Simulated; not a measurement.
# Charge state +1 of H_F in LiF (Fm-3m)

Aim: the structure, spin and electronic states of H_F in LiF (Fm-3m) with charge +1. The model is a cell of 54 host atoms with 1 F taken out and 1 H put in.

Calculated with an electronic-structure code; plane-wave PAW DFT, PBEsol and r2SCAN; relaxation and single points of a defect supercell at fixed charge in a uniform background.

## Step 1: Starting point

The cell holds 54 atoms: 27 Li, 26 F and 1 H. Its edges and angles: a = 8.499 Å, b = 8.499 Å, c = 8.499 Å, α = 60.0°, β = 60.0°, γ = 60.0°. It derives from LiF (space group Fm-3m). Nearest the centre at fractional (0.500, 0.500, 0.500): H28 at 0.00 Å, Li47 at 2.00 Å, Li45 at 2.00 Å, Li51 at 2.00 Å, Li35 at 2.00 Å, Li33 at 2.00 Å, Li29 at 2.00 Å, F44 at 2.83 Å. The cell carries charge +1.

Coordinates:

```xyz
54
Lattice="0.0000 6.0099 6.0099 6.0099 0.0000 6.0099 6.0099 6.0099 0.0000" Properties=species:S:1:pos:R:3 pbc="T T T"
Li    0.0000    0.0000    0.0000
F     2.0033    2.0033    2.0033
Li    2.0033    2.0033    0.0000
F     4.0066    4.0066    2.0033
Li    4.0066    4.0066    0.0000
F     6.0099    6.0099    2.0033
Li    2.0033    0.0000    2.0033
F     4.0066    2.0033    4.0066
Li    4.0066    2.0033    2.0033
F     6.0099    4.0066    4.0066
Li    6.0099    4.0066    2.0033
F     8.0132    6.0099    4.0066
Li    4.0066    0.0000    4.0066
F     6.0099    2.0033    6.0099
Li    6.0099    2.0033    4.0066
F     8.0132    4.0066    6.0099
Li    8.0132    4.0066    4.0066
F    10.0165    6.0099    6.0099
Li    0.0000    2.0033    2.0033
F     2.0033    4.0066    4.0066
Li    2.0033    4.0066    2.0033
F     4.0066    6.0099    4.0066
Li    4.0066    6.0099    2.0033
F     6.0099    8.0132    4.0066
Li    2.0033    2.0033    4.0066
F     4.0066    4.0066    6.0099
Li    4.0066    4.0066    4.0066
H     6.0099    6.0099    6.0099
Li    6.0099    6.0099    4.0066
F     8.0132    8.0132    6.0099
Li    4.0066    2.0033    6.0099
F     6.0099    4.0066    8.0132
Li    6.0099    4.0066    6.0099
F     8.0132    6.0099    8.0132
Li    8.0132    6.0099    6.0099
F    10.0165    8.0132    8.0132
Li    0.0000    4.0066    4.0066
F     2.0033    6.0099    6.0099
Li    2.0033    6.0099    4.0066
F     4.0066    8.0132    6.0099
Li    4.0066    8.0132    4.0066
F     6.0099   10.0165    6.0099
Li    2.0033    4.0066    6.0099
F     4.0066    6.0099    8.0132
Li    4.0066    6.0099    6.0099
F     6.0099    8.0132    8.0132
Li    6.0099    8.0132    6.0099
F     8.0132   10.0165    8.0132
Li    4.0066    4.0066    8.0132
F     6.0099    6.0099   10.0165
Li    6.0099    6.0099    8.0132
F     8.0132    8.0132   10.0165
Li    8.0132    8.0132    8.0132
F    10.0165   10.0165   10.0165
```

Screening for the image-charge correction: ε∞ = 2.09, ε0 = 9.46, from a response run on this crystal (DFPT, PBEsol) at that run's own cell.

The cell's shortest repeat is 8.5 Å.

Spin is on, and the cell's moment is fixed at 1 μB.

## Step 2: Relaxing the atoms, PBEsol

Random displacements of about 0.05 Å break the site symmetry at the start, so that the relaxation can reach a distorted minimum if there is one. Forces are taken at one point at (¼, ¼, ¼). The cell holds 1 electron fewer than the neutral one, with a uniform background that keeps it neutral on the whole. The electron count is odd, so at least one spin is unpaired; this run locks the moment at 1 μB.

File qp1_M1.relax/input.yaml:

```yaml
crystal:
  lattice:
    - [0.0, 2.00329385, 2.00329385]
    - [2.00329385, 0.0, 2.00329385]
    - [2.00329385, 2.00329385, 0.0]
  atoms:
    - { symbol: Li, position: [0.0, 0.0, 0.0] }
    - { symbol: F, position: [0.5, 0.5, 0.5] }
  supercell: [3, 3, 3]
  defects: [{ substitution: { at: 27, symbol: H } }]
total_charge: 1
basis:
  ecutwfc: 420
  xc_grid: 2
hamiltonian:
  xc: pbesol
  pseudopotentials: { kind: paw, paw: { folder: soft_1 }, xc_functional: pbe }
kpoints:
  mp_grid: { grid: [1, 1, 1], shift: [0.25, 0.25, 0.25] }
magnetization:
  spin_polarized: true
  initial_magnetization: 1
  spin_locking: { lock_magnetization: hard }
scf:
  occupations: { method: fixed }
  max_iter: 100
output:
  forces: true
  charged_corrections: { epsilon: 2.09, static_epsilon: 9.46 }
relax:
  f_tol: 0.02
  max_steps: 80
  random_displacement: { amplitude: 0.05, seed: 3660 }
checkpoint:
  write: "../qp1_M1.relax.run"
  compress: false
  write_wavefunctions: true
  write_every: 100000
```

The run is started by

```console
$ dft run input.yaml --threads 4 --pin off --max-ram 7536MiB --backend cpu --events-out ev --progress --plain --runs-dir out
```

Numbers of over 12 decimals in the logs are rounded to 6 here.

Log:

```text
[... repeated set-up lines and file paths are left out, and long positions are rounded to six places ...]
Engine: dft, aarch64-unknown-linux-gnu
Pseudopotentials: kind: paw
Pseudopotential: Li, paw, valence charge 3, recommended cutoff 420 eV (normal), soft_1/Li.paw
Pseudopotential: F, paw, valence charge 7, recommended cutoff 420 eV (normal), soft_1/F.paw
Pseudopotential: H, paw, valence charge 1, recommended cutoff 420 eV (normal), soft_1/H.paw
Functional definition: PBEsol
  exchange = pbesol_x
  correlation = pbesol_c
Crystal: 54 atoms, lattice volume = 434.138 Å³
Basis set: ecut = 420 eV, 8441 PW (Γ), exchange–correlation on 120×120×120 points (8 copies of the dense FFT grid, shifted against one another)
Bands: 186, of which v1, the nominal top of the filled ones, is band 132 counted from 1 (131 counted from 0)
Symmetry: 1 space group operations
k-points: 1
Non-local potential: Li, projectors of the file, l = 0: 3, l = 1: 2, l = 2: 1
Non-local potential: F, projectors of the file, l = 0: 2, l = 1: 2, l = 2: 1
Non-local potential: H, projectors of the file, l = 0: 2, l = 1: 1
PAW form: soft (Blöchl's): semilocal exchange-correlation on the pseudo side does not see the compensation charge
PAW frozen core: F, regenerated for the run's functional, and the local potential with it (the file was generated under x = pbe(κ = 0.804, μ = 0.219515), c = pbe(β = 0.066725))
PAW one-centre angular grid: Li, 110 points (default); XC on 64 Gauss nodes
PAW one-centre angular grid: F, 110 points (default); XC on 64 Gauss nodes
PAW one-centre angular grid: H, 110 points (default); XC on 64 Gauss nodes
Initial density: superposition of atomic densities (chi_scale 0.1, normalization cell, long waves kept (reshape's long-wave potential 0.34 eV rms))
Starting moments: Σ|m| = 1 μB on 54 of 54 sites
Initial wavefunctions: pseudopotential atomic-orbital guess
Functional: x = pbesol(κ = 0.804, μ = 0.123457), c = pbesol(β = 0.046)
SCF iter   1: F=—  HF=-26389.445556 eV  |F-HF|=—  |Δ(HF+E_count)|=         —  Δρ=3.76e-2 (↑3.07e-2 ↓3.76e-2)  dr2=1.38e1  dr2_m=1.74e-1  M=1.000 μB ∫|m|=1.022 μB  β_m=0.30  ethr=3.10e-3  ⟨swp⟩=4.0  Hψ=1124  notcnv=0  defer=100
preconditioner: auto → Resta (q_TF=auto, 2.510 Å⁻¹)  ε∞=2.8  [insulator: Δε(μ)=0.042 eV  Ē_g=19.303 eV  n_scr=112 (ndim 8)  ℏωp=25.8 eV  f_vac=0.000  ε∞_Penn≈2.8]
spin=Collinear: Resta preconditioning applied to the charge; magnetization (m = ρ↑ − ρ↓) channel mixes plain (no charge-response kernel on spin).
SCF iter   2: F=—  HF=-26389.465906 eV  |F-HF|=—  |Δ(HF+E_count)|=   2.03e-2  Δρ=2.55e-2 (↑2.14e-2 ↓2.55e-2)  dr2=4.70e0  dr2_m=2.16e-1  M=1.000 μB ∫|m|=1.043 μB  β_m=0.42  ethr=3.10e-3  ⟨swp⟩=2.0  Hψ=396  notcnv=0  defer=101
SCF iter   3: F=—  HF=-26390.812513 eV  |F-HF|=—  |Δ(HF+E_count)|=    1.35e0  Δρ=1.58e-2 (↑1.36e-2 ↓1.58e-2)  dr2=1.92e0  dr2_m=1.07e-1  M=1.000 μB ∫|m|=1.040 μB  β_m=0.71  ethr=1.79e-3  ⟨swp⟩=2.0  Hψ=394  notcnv=0  defer=103
SCF iter   4: F=—  HF=-26391.566428 eV  |F-HF|=—  |Δ(HF+E_count)|=   7.54e-1  Δρ=7.85e-3 (↑6.47e-3 ↓7.85e-3)  dr2=5.11e-1  dr2_m=6.86e-3  M=1.000 μB ∫|m|=1.042 μB  β_m=0.59  ethr=7.29e-4  ⟨swp⟩=2.5  Hψ=444  notcnv=0  defer=102
SCF iter   5: F=—  HF=-26391.458851 eV  |F-HF|=—  |Δ(HF+E_count)|=   1.08e-1  Δρ=1.27e-3 (↑1.19e-3 ↓1.27e-3)  dr2=2.14e-2  dr2_m=8.06e-4  M=1.000 μB ∫|m|=1.043 μB  β_m=0.68  ethr=1.94e-4  ⟨swp⟩=2.0  Hψ=534  notcnv=0  defer=105
SCF iter   6: F=—  HF=-26391.466200 eV  |F-HF|=—  |Δ(HF+E_count)|=   7.35e-3  Δρ=8.05e-4 (↑6.49e-4 ↓8.05e-4)  dr2=6.96e-3  dr2_m=2.13e-4  M=1.000 μB ∫|m|=1.041 μB  β_m=0.65  ethr=8.12e-6  ⟨swp⟩=2.5  Hψ=528  notcnv=0  defer=105
SCF iter   7: F=—  HF=-26391.466926 eV  |F-HF|=—  |Δ(HF+E_count)|=   7.26e-4  Δρ=2.65e-4 (↑1.05e-4 ↓2.65e-4)  dr2=4.07e-4  dr2_m=6.35e-5  M=1.000 μB ∫|m|=1.041 μB  β_m=0.77  ethr=2.64e-6  ⟨swp⟩=2.0  Hψ=473  notcnv=0  defer=105
SCF iter   8: F=—  HF=-26391.466943 eV  |F-HF|=—  |Δ(HF+E_count)|=   1.63e-5  Δρ=1.12e-4 (↑6.03e-5 ↓1.12e-4)  dr2=1.01e-4  dr2_m=9.73e-6  M=1.000 μB ∫|m|=1.041 μB  β_m=0.77  ethr=1.55e-7  ⟨swp⟩=2.0  Hψ=454  notcnv=0  defer=105
SCF iter   9: F=—  HF=-26391.466928 eV  |F-HF|=—  |Δ(HF+E_count)|=   1.47e-5  Δρ=5.47e-5 (↑3.40e-5 ↓5.47e-5)  dr2=2.66e-5  dr2_m=1.80e-6  M=1.000 μB ∫|m|=1.041 μB  β_m=0.67  ethr=3.83e-8  ⟨swp⟩=2.0  Hψ=477  notcnv=0  defer=105
SCF iter  10: F=-26391.466920 eV  HF=-26391.466920 eV  |F-HF|=1.82e-7  |Δ(HF+E_count)|=   8.07e-6  Δρ=1.12e-5 (↑1.12e-5 ↓1.02e-5)  dr2=1.28e-6  dr2_m=2.47e-8  M=1.000 μB ∫|m|=1.041 μB  ethr=3.80e-9  ⟨swp⟩=3.0  Hψ=800  notcnv=0
SCF 1 converged in 10 iterations: F = -26391.466920 eV  dr2 = 1.28e-6
  greatest PAW one-centre occupation: 1.000 electrons in one spin orbital (limit 2), on the Li atom at site 12 (counted from 0), in its partial waves of l = 0
relax step   1: F+E_penalty+E_count = -26391.46692023 eV  Δ(F+E_penalty+E_count) = +0.000e0 eV  max|allowed force component| = 1.462e0 eV/Å  Δτ_max = 0.0000 Å  (10 SCF iters, dr2 threshold 1.00e-5 eV, accepted)
[... the SCF cycles and remarks between the steps are left out from here to the last step ...]
relax step   2: F+E_penalty+E_count = -26392.41374888 eV  Δ(F+E_penalty+E_count) = -9.468e-1 eV  max|allowed force component| = 7.253e-1 eV/Å  Δτ_max = 0.1349 Å  (6 SCF iters, dr2 threshold 1.00e-4 eV, accepted)
relax step   3: F+E_penalty+E_count = -26392.74123388 eV  Δ(F+E_penalty+E_count) = -3.275e-1 eV  max|allowed force component| = 1.160e-1 eV/Å  Δτ_max = 0.1154 Å  (6 SCF iters, dr2 threshold 3.29e-5 eV, accepted)
relax step   4: F+E_penalty+E_count = -26392.75006671 eV  Δ(F+E_penalty+E_count) = -8.833e-3 eV  max|allowed force component| = 5.818e-3 eV/Å  Δτ_max = 0.0169 Å  (5 SCF iters, dr2 threshold 8.41e-7 eV, accepted)
iter 1 solved again at ethr=1.75e-10 eV; its pass at ethr=3.10e-3 eV (dr2=4.61e-7 eV) is discarded
SCF iter   1: F=—  HF=-26392.750067 eV  |F-HF|=—  |Δ(HF+E_count)|=         —  Δρ=6.28e-6 (↑6.11e-6 ↓6.28e-6)  dr2=4.62e-7  dr2_m=1.56e-9  M=1.000 μB ∫|m|=1.030 μB  β_m=0.30  ethr=1.75e-10  ⟨swp⟩=1.0  Hψ=912  notcnv=0  defer=96
SCF iter   2: F=—  HF=-26392.750067 eV  |F-HF|=—  |Δ(HF+E_count)|=   5.05e-8  Δρ=4.10e-6 (↑3.95e-6 ↓4.10e-6)  dr2=2.31e-7  dr2_m=1.03e-9  M=1.000 μB ∫|m|=1.030 μB  β_m=0.57  ethr=1.75e-10  ⟨swp⟩=1.0  Hψ=276  notcnv=0  defer=96
SCF iter   3: F=-26392.750067 eV  HF=-26392.750067 eV  |F-HF|=4.34e-9  |Δ(HF+E_count)|=   1.05e-7  Δρ=1.36e-6 (↑1.36e-6 ↓1.36e-6)  dr2=3.57e-8  dr2_m=1.73e-10  M=1.000 μB ∫|m|=1.030 μB  ethr=3.80e-11  ⟨swp⟩=1.5  Hψ=886  notcnv=0
SCF 5 converged in 3 iterations: F = -26392.750067 eV  dr2 = 3.57e-8
relax step   5: F+E_penalty+E_count = -26392.75006683 eV  Δ(F+E_penalty+E_count) = -1.207e-7 eV  max|allowed force component| = 5.800e-3 eV/Å  Δτ_max = 0.0000 Å  (3 SCF iters, accepted)
NSCF: frozen V_eff on 1 k-points
the band table was solved once a step of the walk had ended and its energy, with any forces and stress, was formed, with the checks that follow a solve (1810 applications of the Hamiltonian). They found nothing against the state; [...]
SCF converged after 3 iterations
Magnetization: 1.0000 μB (132.0000 up, 131.0000 down)
Absolute magnetization: 1.0286 μB (∫|ρ↑−ρ↓|, with the PAW one-centre terms)
Spin contamination: 0.0013 ħ² per cell (⟨S²⟩ above its minimum at these occupations)
Per-site moments (μB) at R_I (Å): [(1.9013079158800922e-5, 0.814402), (-1.2311558837997228e-5, 0.824561), (0.000254354, 0.824764), [... 51 left out ...]
Free energy (F): -26392.750067 eV
Harris-Foulkes:  -26392.750067 eV  (|F-HF|=4.34e-9)
Internal energy: -26392.750067 eV  (E = F + TS)
E sigma→0 (E₀):  -26392.750067 eV
Fermi energy:    0.868808 (↑ 0.863563, ↓ 0.868808) eV
--- Per-component energies (eV) ---
  E_band       = -3126.442182
  E_kinetic    = 5627.715555
  E_local      = -17435.566258  (includes V_loc(G=0)·N_el)
  E_nonlocal   = 1751.658647
  E_hartree    = 6082.868300
  E_xc         = -2241.928688
  E_vxc        = -2896.294273  (∫ρ·V_xc dr)
  E_paw        = -5765.655123  (= ΣΔE_a)
  E_vpaw       = -2339.716610  (= ΣTr[D̂ρ^β])
  E_aug_tail   = 0.025161  (compensation charges beyond the density's cutoff)
  E_ewald      = -14412.971170
  E_core_change = 1.103509  (= ΣΔE_core)
  E_smearing   = -0.000000  (= −TS)
  E_closure    = -0.000000  (closes the sum)
  E_deformation_potential = 15.646031  (in the stress; not in F)
  Σ components = -26392.750067   (vs F -26392.750067, Δ=0.00e0)
--- Forces (eV/Å), atoms counted from 1 ---
  atom   1  Li    -0.00056972     0.00049277    -0.00027663
  atom   2  F     -0.00106341     0.00053512     0.00151702
  [... 7 atoms left out ...]
  atom  10  F     -0.00007220     0.00131496     0.00188017
  [... 13 atoms left out ...]
  atom  24  F      0.00030661    -0.00228086    -0.00112543
  [... 1 atom left out ...]
  atom  26  F      0.00090560     0.00197799    -0.00141154
  [... 1 atom left out ...]
  atom  28  H     -0.00118715     0.00112175     0.00117837
  atom  29  Li    -0.00031717     0.00125001    -0.00273527
  [... 3 atoms left out ...]
  atom  33  Li    -0.00114771    -0.00148445     0.00273447
  [... 1 atom left out ...]
  atom  35  Li     0.00451629     0.00002736    -0.00044370
  [... 9 atoms left out ...]
  atom  45  Li    -0.00212432     0.00165939     0.00225634
  [... 1 atom left out ...]
  atom  47  Li    -0.00054822     0.00236055    -0.00011569
  [... 3 atoms left out ...]
  atom  51  Li    -0.00302587    -0.00163076     0.00349920
  [... 3 atoms left out ...]
  max |Σ_I F_I| component: 2.10e-5 eV/Å
--- Charged-cell corrections in eV (Makov–Payne, q = +1.000 e, ε = 9.460) ---
  F (periodic)     = -26392.750067  (uncorrected; the corrections below are reported, never added to it)
  E_corr1          = +0.290309  (monopole, q²α_M/2εL)
  F Makov-Payne    = -26392.459757  (F + E_corr1; no measured alignment; for a localised charge, not one spread in a band: unchecked)
  no potential alignment in this run, which stands beside a crystal: run the host's input off dft write-host-input, and read the two finished runs by dft place-levels (neither reads a slab, a wire or a sheet, whose cell leaves a vacuum)
--- Band table (eV) ---
  k-point 0 ↑: bands = ["-39.3406", "-39.3302", "-39.3282", "-39.3274", [... 178 left out ...] "18.3253", "18.3267", "18.3924", "18.3938"]
  k-point 0 ↓: bands = ["-39.3388", "-39.3284", "-39.3265", "-39.3257", [... 178 left out ...] "18.4099", "18.4109", "18.5410", "18.5430"]
--- Relaxed structure (5 steps of the walk, 5 accepted, 0 SCFs on fresh bases) ---
  F+E_penalty+E_count = -26392.75006683 eV   max|allowed force component| = 5.800e-3 eV/Å
  atoms:
    - { symbol: Li, position: [-0.000395, 7.664766029600022e-6, 0.000921] }
    - { symbol: F, position: [0.165941, 0.166370, 0.167277] }
    [... 7 atoms left out ...]
    - { symbol: F, position: [0.172483, 0.499967, 0.500945] }
    [... 13 atoms left out ...]
    - { symbol: F, position: [0.499673, 0.172791, 0.828136] }
    [... 1 atom left out ...]
    - { symbol: F, position: [0.499539, 0.500026, 0.173840] }
    [... 1 atom left out ...]
    - { symbol: H, position: [0.499174, 0.500138, 0.501077] }
    - { symbol: Li, position: [0.316144, 0.316561, 0.684365] }
    [... 3 atoms left out ...]
    - { symbol: Li, position: [0.316012, 0.683479, 0.317540] }
    [... 1 atom left out ...]
    - { symbol: Li, position: [0.316215, 0.683486, 0.684376] }
    [... 9 atoms left out ...]
    - { symbol: Li, position: [0.682991, 0.316570, 0.317444] }
    [... 1 atom left out ...]
    - { symbol: Li, position: [0.683158, 0.316533, 0.684337] }
    [... 3 atoms left out ...]
    - { symbol: Li, position: [0.682997, 0.683479, 0.317626] }
    [... 3 atoms left out ...]
```

Elapsed: 32 s, on 4 threads of Arm Neoverse V1, shared host; peak memory 1.2 GiB; 2 min of CPU time.

The steps of the relaxation:

```csv
step,energy less that of the first step (eV),largest force component (eV/Å)
1,0.0000,1.4622
2,-0.9468,0.7253
3,-1.2743,0.1160
4,-1.2831,0.0058
5,-1.2831,0.0058
```

The atoms that moved most (Å, from the sites as typed, ahead of the random displacement, the mean shift of all atoms taken out):

```csv
atom,dx,dy,dz,length
Li33,0.000,-0.202,-0.001,0.202
Li47,0.000,0.202,0.000,0.202
Li45,-0.202,-0.001,0.000,0.202
Li35,0.202,0.000,0.001,0.202
Li29,0.000,0.000,-0.202,0.202
Li51,0.001,0.001,0.201,0.201
F46,0.000,-0.038,-0.038,0.054
F26,0.038,0.037,0.000,0.053
```

The largest force component ends at 0.0058 eV/Å, within the tolerance of 0.02 eV/Å. The energy fell by 1.28 eV, counted from the randomly displaced start.

Neighbours of H28 at the end:

```csv
atom,distance (Å)
Li29,2.203
Li35,2.204
Li33,2.204
Li51,2.207
Li45,2.207
Li47,2.207
F10,2.778
F12,2.779
F16,2.779
F26,2.780
F30,2.781
F22,2.781
F24,2.781
F34,2.781
F32,2.781
F46,2.782
```

(Continued in part 2 of 2.)

[Logs are printed without paths, hosts, clocks, repeated set-up lines and the standing remarks that a program may print on its own settings, such as how far it seeks lower states.]

[Hosts, paths, dates, database ids (printed as entryN), source tags and the programs' standing remarks are cut or masked in the printed files.]

[A defect's name tells the site on which it was built; relaxed atoms can leave that site.]

[For some hosts the program warned that the k-mesh of the response run may be too coarse for force constants and the static dielectric constant; such warnings are not shown here.]
